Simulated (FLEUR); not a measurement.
**CsNiCl3: which magnetic order is lowest**

A self-consistent run ends on one state, which hangs on the start. Several orders of CsNiCl3 are started in FLEUR and their energies compared.

Program: FLEUR MaX-R8.1. Level of theory: PBE with U = 6 eV on Ni d; all-electron FLAPW, Dirac cores, scalar-relativistic bands. Results are calculated unless marked as measured.

## (1) Set-up

The structure is hexagonal, space group P6_3/mmc (No. 194). The conventional cell has a = 7.118 Å, b = 7.118 Å, c = 5.909 Å, α = 90.00°, β = 90.00°, γ = 120.00°. Nearest to Cs lie 12 Cl at 3.56 to 3.69 Å. Nearest to Ni lie 6 Cl at 2.41 Å. Nearest to Cl lie 2 Ni at 2.41 Å and 4 Cs at 3.56 to 3.69 Å. Farther neighbours and most contacts between anions are not listed.

Coordinates:

```cif
data_structure
_symmetry_space_group_name_H-M 'P6_3/mmc'
_symmetry_Int_Tables_number 194
_cell_length_a 7.1185
_cell_length_b 7.1185
_cell_length_c 5.9085
_cell_angle_alpha 90.000
_cell_angle_beta 90.000
_cell_angle_gamma 120.000
_cell_volume 259.29
loop_
_atom_site_label
_atom_site_type_symbol
_atom_site_symmetry_multiplicity
_atom_site_Wyckoff_symbol
_atom_site_fract_x
_atom_site_fract_y
_atom_site_fract_z
_atom_site_occupancy
Cs1 Cs 2 d 0.33333 0.66667 0.75000 1
Ni1 Ni 2 a 0.00000 0.00000 0.00000 1
Cl1 Cl 6 h 0.15432 0.30864 0.25000 1
```

## (2) Order 1, typed as ferro ++

The parallel start comes first: it shows whether parallel moments hold. A Hubbard U acts on the open shell, since semilocal functionals spread its electrons too much.

inpgen writes inp.xml from crystal.txt; cutoffs, mixing, functional, smearing and local orbitals are then set in the file. The k list default-1 (kpts.xml, not shown) is a Γ-centred 4×4×4 mesh; where the ranks do not divide the number of points, some are split in two of half the weight.

Input file inp.xml:

```
<?xml version="1.0" encoding="UTF-8" standalone="no"?>
<fleurInput fleurInputVersion="0.39">
   <comment>
      CsNiCl3
   </comment>
   <calculationSetup>
      <cutoffs Kmax="4.29" Gmax="12.9" GmaxXC="12.9" numbands="0"/>
      <scfLoop itmax="120" minDistance="0.0001" maxIterBroyd="15" imix="Anderson" alpha="0.05" precondParam="0.0" spinf="2.0" sdNocoIR="T"/>
      <coreElectrons ctail="T" frcor="F" kcrel="0" coretail_lmax="0"/>
      <xcFunctional name="pbe" relativisticCorrections="F"/>
      <magnetism jspins="2"/>
      <soc l_soc="F" theta="0.0" phi="0.0" spav="F"/>
      <expertModes spex="0" secvar="F"/>
      <geometryOptimization l_f="F" forcealpha="1.0" forcemix="BFGS" epsdisp="0.00001" epsforce="0.00001"/>
      <ldaU l_linMix="F" mixParam="0.05" spinf="1.0"/>
   </calculationSetup>
   <cell>
      <bzIntegration valenceElectrons="96.0" mode="hist" fermiSmearingEnergy="0.00183747">
         <kPointListSelection listName="default-1"/>
         <xi:include xmlns:xi="http://www.w3.org/2001/XInclude" href="kpts.xml"> </xi:include>
      </bzIntegration>
      <xi:include xmlns:xi="http://www.w3.org/2001/XInclude" href="sym.xml"> </xi:include>
      <bulkLattice scale="1.0">
         <bravaisMatrix>
            <row-1>   13.4520154179273046     0.0000000000188973     0.0000000000000000</row-1>
            <row-2>   -6.7260077089636523    11.6497870840208186     0.0000000000000000</row-2>
            <row-3>    0.0000000000000000     0.0000000000000000    11.1654468071990998</row-3>
         </bravaisMatrix>
      </bulkLattice>
   </cell>
   <atomSpecies>
      <species name="Cesium (Cs)" element="Cs" atomicNumber="55">
         <mtSphere radius="2.8" gridPoints="925" logIncrement="0.014"/>
         <atomicCutoffs lmax="10" lnonsphr="8"/>
         <electronConfig flipSpins="F">
            <coreConfig>(1s1/2) (2s1/2) (2p1/2) (2p3/2) (3s1/2) (3p1/2) (3p3/2) (4s1/2) (3d3/2) (3d5/2) (4p1/2) (4p3/2) (4d3/2) (4d5/2)</coreConfig>
            <valenceConfig>(5s1/2) (5p1/2) (5p3/2) (6s1/2)</valenceConfig>
            <stateOccupation state="(6s1/2)" spinUp="0.500000" spinDown="0.500000"/>
         </electronConfig>
         <energyParameters s="6" p="6" d="5" f="4"/>
         <lo type="SCLO" l="0" n="5" eDeriv="0"/>
         <lo type="SCLO" l="1" n="5" eDeriv="0"/>
      </species>
      <species name="Nickel (Ni2.002" element="Ni" atomicNumber="28">
         <mtSphere radius="2.69" gridPoints="889" logIncrement="0.014"/>
         <atomicCutoffs lmax="10" lnonsphr="8"/>
         <electronConfig flipSpins="F">
            <coreConfig>(1s1/2) (2s1/2) (2p1/2) (2p3/2)</coreConfig>
            <valenceConfig>(3s1/2) (3p1/2) (3p3/2) (4s1/2) (3d3/2) (3d5/2)</valenceConfig>
            <stateOccupation state="(3d3/2)" spinUp="2.0" spinDown="1.2"/>
            <stateOccupation state="(3d5/2)" spinUp="3.0" spinDown="1.8"/>
         </electronConfig>
         <energyParameters s="4" p="4" d="3" f="4"/>
         <ldaU l="2" U="6.0" J="0.0" l_amf="F"/>
         <lo type="SCLO" l="0" n="3" eDeriv="0"/>
         <lo type="SCLO" l="1" n="3" eDeriv="0"/>
      </species>
      <species name="Chlorine (Cl)" element="Cl" atomicNumber="17">
         <mtSphere radius="1.75" gridPoints="579" logIncrement="0.02"/>
         <atomicCutoffs lmax="6" lnonsphr="4"/>
         <electronConfig flipSpins="F">
            <coreConfig>(1s1/2) (2s1/2) (2p1/2) (2p3/2)</coreConfig>
            <valenceConfig>(3s1/2) (3p1/2) (3p3/2)</valenceConfig>
            <stateOccupation state="(3p1/2)" spinUp="0.833333" spinDown="0.833333"/>
            <stateOccupation state="(3p3/2)" spinUp="1.666667" spinDown="1.666667"/>
         </electronConfig>
         <energyParameters s="3" p="3" d="3" f="4"/>
      </species>
   </atomSpecies>
   <atomGroups>
      <atomGroup species="Cesium (Cs)">
         <relPos label="                   1">1.000/3.000 -1.000/3.000 -1.000/4.000</relPos>
         <relPos label="                   2">-1.000/3.000 1.000/3.000 1.000/4.000</relPos>
         <force calculate="T" relaxXYZ="TTT"/>
      </atomGroup>
      <atomGroup species="Nickel (Ni2.002">
         <relPos label="                   3">.0000000000 .0000000000 .0000000000</relPos>
         <relPos label="                   4">.0000000000 .0000000000 1.000/2.000</relPos>
         <force calculate="T" relaxXYZ="TTT"/>
      </atomGroup>
      <atomGroup species="Chlorine (Cl)">
         <relPos label="                   5">.1543200000 .3086400000 1.000/4.000</relPos>
         <relPos label="                   6">-.1543200000 .1543200000 -1.000/4.000</relPos>
         <relPos label="                   7">-.3086400000 -.1543200000 1.000/4.000</relPos>
         <relPos label="                   8">-.1543200000 -.3086400000 -1.000/4.000</relPos>
         <relPos label="                   9">.1543200000 -.1543200000 1.000/4.000</relPos>
         <relPos label="                  10">.3086400000 .1543200000 -1.000/4.000</relPos>
         <force calculate="T" relaxXYZ="TTT"/>
      </atomGroup>
   </atomGroups>
   <output dos="F" band="F" slice="F">
      <bandDOS minEnergy="-.5*Htr" maxEnergy="0.5*Htr" sigma="0.015" storeEVData="T"/>
      <plotting iplot="0" polar="F">
         <plot TwoD="T" vec1="  1.0  0.0  0.0" vec2="  0.0  1.0  0.0" vec3="  0.0  0.0  1.0" zero="  0.0  0.0  0.0" file="plot"/>
      </plotting>
      <moessbauerParams electricFieldGradient="F" isomerShift="F" coreHyperfine="F" valenceHyperfine="F"/>
   </output>
</fleurInput>
```

Input file crystal.txt:

```
CsNiCl3
&input film=F cartesian=F /
7.11849999998  0.00000000001  0.00000000000
-3.55924999999  6.16480183682  0.00000000000
0.00000000000  0.00000000000  5.90850000000
1.8897261246
1.0 1.0 1.0

10
55 0.33333333333  0.66666666667  0.75000000000
55 0.66666666667  0.33333333333  0.25000000000
28 0.00000000000  0.00000000000  0.00000000000 : 2.002
28 0.00000000000  0.00000000000  0.50000000000 : 2.002
17 0.15432000000  0.30864000000  0.25000000000
17 0.84568000000  0.15432000000  0.75000000000
17 0.69136000000  0.84568000000  0.25000000000
17 0.84568000000  0.69136000000  0.75000000000
17 0.15432000000  0.84568000000  0.25000000000
17 0.30864000000  0.15432000000  0.75000000000

&kpt div1=4 div2=4 div3=4 gamma=T /
```

Launch:

```console
$ OMP_NUM_THREADS=1 inpgen -f crystal.txt > inpgen.log  # inp.xml is then edited as shown
$ OMP_NUM_THREADS=1 mpirun -n 4 fleur_MPI > fleur.log
```

Log:

```text
Welcome to FLEUR        (www.flapw.de)
      MaX-Release 8.1          (www.max-centre.eu)

 ========== k-point set info ==========
 Selected k-point list: default-1
 k-point list type: mesh
 4 x 4 x 4
 Number of k points: 12

 ------------Calculation Setup---------------------------
 Number of MPI-tasks      :            4
 Number of PE/node        :            4
 Number of OMP-threads    :            1
 k-points in parallel     :            4
 pe's per k-point         :            1
 No of k-point loops      :            3
 Eigenvalue solver        :       lapack
 Number of basis functions:         2407
 Approximate size of matrices (H+S) per k-point:         0.086 GB
 --------------------------------------------------------
 no density matrix found ... skipping LDA+U
 Reset of history
 Iteration:     1   Distance:      12.51576440 me/bohr^3
 Iteration:     2   Distance:      12.51830505 me/bohr^3
 Iteration:     3   Distance:      11.99545253 me/bohr^3
 Iteration:     4   Distance:      10.03091406 me/bohr^3
 Iteration:     5   Distance:       3.66204477 me/bohr^3
 Iteration:     6   Distance:       2.36994769 me/bohr^3
 Iteration:     7   Distance:       0.66491250 me/bohr^3
 Iteration:     8   Distance:       0.77765259 me/bohr^3
 Iteration:     9   Distance:       0.57452635 me/bohr^3
 Iteration:    10   Distance:       0.26281159 me/bohr^3
 Iteration:    11   Distance:       0.09271206 me/bohr^3
 Iteration:    12   Distance:       0.09281674 me/bohr^3
 Iteration:    13   Distance:       0.09776476 me/bohr^3
 Iteration:    14   Distance:       0.07599186 me/bohr^3
 Iteration:    15   Distance:       0.06821020 me/bohr^3
 Iteration:    16   Distance:       0.02068950 me/bohr^3
 Iteration:    17   Distance:       0.01893265 me/bohr^3
 Iteration:    18   Distance:       0.01028611 me/bohr^3
 Iteration:    19   Distance:       0.00342942 me/bohr^3
 Iteration:    20   Distance:       0.00113717 me/bohr^3
 Iteration:    21   Distance:       0.00106521 me/bohr^3
 Iteration:    22   Distance:       0.00046906 me/bohr^3
 Iteration:    23   Distance:       0.00033789 me/bohr^3
 Iteration:    24   Distance:       0.00027683 me/bohr^3
 Iteration:    25   Distance:       0.00034636 me/bohr^3
 Iteration:    26   Distance:       0.00005350 me/bohr^3

 ********************************************************************
 Run finished successfully
 Stop message:
   all done
 ********************************************************************

--- out.xml (last complete iteration) ---
<iteration numberForCurrentRun="   26" overallNumber="   26">
         [... left out ...]
         <bandgap value="3.0919306691" units="eV"/>
         <sumValenceSingleParticleEnergies value="-49.1292277390" units="Htr"/>
         <FermiEnergy value="0.0991957084" units="Htr"/>
         <valenceDensity>
            <mtCharges spin="1">
               <mtCharge atomType="1" total="3.5150541" s="0.9526565" p="2.5419315" d="0.0168829" f="0.0031046"/>
               <mtCharge atomType="2" total="9.7042815" s="1.2492222" p="3.3216869" d="5.0528329" f="0.0572703"/>
               <mtCharge atomType="3" total="2.1096075" s="0.6732369" p="1.4310911" d="0.0048243" f="0.0003868"/>
            </mtCharges>
            <mtCharges spin="2">
               <mtCharge atomType="1" total="3.5123046" s="0.9524587" p="2.5403472" d="0.0160457" f="0.0029924"/>
               <mtCharge atomType="2" total="8.0283393" s="1.2432952" p="3.3191614" d="3.3876002" f="0.0562358"/>
               <mtCharge atomType="3" total="2.0433581" s="0.6698973" p="1.3690049" d="0.0040943" f="0.0003087"/>
            </mtCharges>
            <spinDependentCharge spin="1" total="50.0000000" interstitial="10.9036838" mtSpheres="39.0963162"/>
            <spinDependentCharge spin="2" total="46.0000000" interstitial="10.6585635" mtSpheres="35.3414365"/>
            <totalCharge value="96.0000000000"/>
         </valenceDensity>
         [... left out ...]
         <allElectronCharges>
            <spinDependentCharge spin="1" total="136.0000000" interstitial="10.9061337" mtSpheres="125.0938663"/>
            <spinDependentCharge spin="2" total="132.0000000" interstitial="10.6610101" mtSpheres="121.3389899"/>
            <totalCharge value="267.9999999333"/>
         </allElectronCharges>
         <magneticMomentsInMTSpheres units="muBohr">
            <globalMagMoment atomType="1" vec="0.00000   0.00000   0.00275"/>
            <localMagMoment atomType="1" vec="0.00000   0.00000   0.00275"/>
            <globalMagMoment atomType="2" vec="0.00000   0.00000   1.67594"/>
            <localMagMoment atomType="2" vec="0.00000   0.00000   1.67594"/>
            <globalMagMoment atomType="3" vec="0.00000   0.00000   0.06625"/>
            <localMagMoment atomType="3" vec="0.00000   0.00000   0.06625"/>
         </magneticMomentsInMTSpheres>
         <moessbauerParams unitsHFF="kG" unitsIS="e/bohr^3" unitsEFG="Htr/bohr^2">
         </moessbauerParams>
         <totalEnergy value="   -21391.6069964754" units="Htr">
            <sumOfEigenvalues value="   -12871.2447644776">
               <coreElectrons value="-12822.1155367386"/>
               <valenceElectrons value="-49.1292277390"/>
            </sumOfEigenvalues>
            <densityCoulombPotentialIntegral value="-34448.5110344868"/>
            <densityEffectivePotentialIntegral value="-35336.0674611627"/>
            <chargeDenXCDenIntegral value="-682.0591985094"/>
            <FockExchangeEnergyValence value="0.0000000000"/>
            <FockExchangeEnergyCore value="0.0000000000"/>
            <atomTypeDependentContributions atomType="1">
               <electronNucleiInteractionDifferentMTs value="18917.1128607299"/>
               <MadelungTerm value="-47.7117919697"/>
            </atomTypeDependentContributions>
            <atomTypeDependentContributions atomType="2">
               <electronNucleiInteractionDifferentMTs value="3655.5987914697"/>
               <MadelungTerm value="-8.4901409822"/>
            </atomTypeDependentContributions>
            <atomTypeDependentContributions atomType="3">
               <electronNucleiInteractionDifferentMTs value="3241.7050372366"/>
               <MadelungTerm value="-81.2861068974"/>
            </atomTypeDependentContributions>
            <dftUCorrection value="-1.7897518779"/>
            <tkbTimesEntropy value="0.0000000000"/>
            <freeEnergy value="-21391.6069964754"/>
            <extrapolationTo0K value="-21391.6069964754"/>
         </totalEnergy>
         <ldaUDensityMatrix>
            <densityMatrixFor spin="1" atomType="2" uIndex="1" l="2" U="6.00000000" J="0.00000000">
               (+1.00437,+0.00000) (+0.00000,+0.00000) (+0.00000,+0.00000) (+0.00000,+0.02402) (+0.00000,+0.00000)
               (+0.00000,+0.00000) (+1.02648,+0.00000) (+0.00000,+0.00000) (+0.00000,+0.00000) (+0.00000,-0.02402)
               (+0.00000,+0.00000) (+0.00000,+0.00000) (+0.99115,+0.00000) (+0.00000,+0.00000) (+0.00000,+0.00000)
               (+0.00000,-0.02402) (+0.00000,+0.00000) (+0.00000,+0.00000) (+1.02648,+0.00000) (+0.00000,+0.00000)
               (+0.00000,+0.00000) (+0.00000,+0.02402) (+0.00000,+0.00000) (+0.00000,+0.00000) (+1.00437,+0.00000)
            </densityMatrixFor>
            <densityMatrixFor spin="2" atomType="2" uIndex="1" l="2" U="6.00000000" J="0.00000000">
               (+0.72550,+0.00000) (+0.00000,+0.00000) (+0.00000,+0.00000) (+0.00000,-0.36377) (+0.00000,+0.00000)
               (+0.00000,+0.00000) (+0.47461,+0.00000) (+0.00000,+0.00000) (+0.00000,+0.00000) (+0.00000,+0.36377)
               (+0.00000,+0.00000) (+0.00000,+0.00000) (+0.98738,+0.00000) (+0.00000,+0.00000) (+0.00000,+0.00000)
               (+0.00000,+0.36377) (+0.00000,+0.00000) (+0.00000,+0.00000) (+0.47461,+0.00000) (+0.00000,+0.00000)
               (+0.00000,+0.00000) (+0.00000,-0.36377) (+0.00000,+0.00000) (+0.00000,+0.00000) (+0.72550,+0.00000)
            </densityMatrixFor>
         </ldaUDensityMatrix>
         <ldaUDensityMatrixConvergence>
            <distance spin="1" distance="0.000000"/>
            <distance spin="2" distance="0.000002"/>
         </ldaUDensityMatrixConvergence>
         <densityConvergence units="me/bohr^3">
            <chargeDensity spin="1" distance="0.0000376552"/>
            <chargeDensity spin="2" distance="0.0000253085"/>
            <overallChargeDensity distance="0.0000535002"/>
            <spinDensity distance="0.0000354203"/>
         </densityConvergence>
      </iteration>
```

Run time: 15 min. Hardware: 4 MPI ranks of Arm Neoverse V1, shared host; peak memory 1.1 GiB.

Spin moment in the muffin-tin sphere by atom:

```
atom  spin moment in the muffin-tin sphere (μB)
 Cs1                                       0.00
 Cs2                                       0.00
 Ni3                                       1.68
 Ni4                                       1.68
 Cl5                                       0.07
 Cl6                                       0.07
 Cl7                                       0.07
 Cl8                                       0.07
 Cl9                                       0.07
Cl10                                       0.07
```

Numbers from this step:

```
free energy                                                       : -582095.2804 eV
program's band gap on this mesh (in a metal only a level spacing) : 3.092 eV
magnetization                                                     : 4 μB
final state                                                       : ferromagnetic
```

After 26 cycles the largest moment stands at 1.68 μB.

(Part 1 of 2 ends here.)

[Logs and program files are shortened in this print: banners, set-up blocks, solver, clock and traceback lines can be left out without a mark of their own.]

[Logs are printed without paths, hosts, clocks, repeated set-up lines and the standing remarks that a program may print on its own settings, such as how far it seeks lower states.]

[Hosts, paths, dates, database ids (printed as entryN), source tags and the programs' standing remarks are cut or masked in the printed files.]

[Where a cell is said to come from a database of computed structures, the database is the Materials Project.]
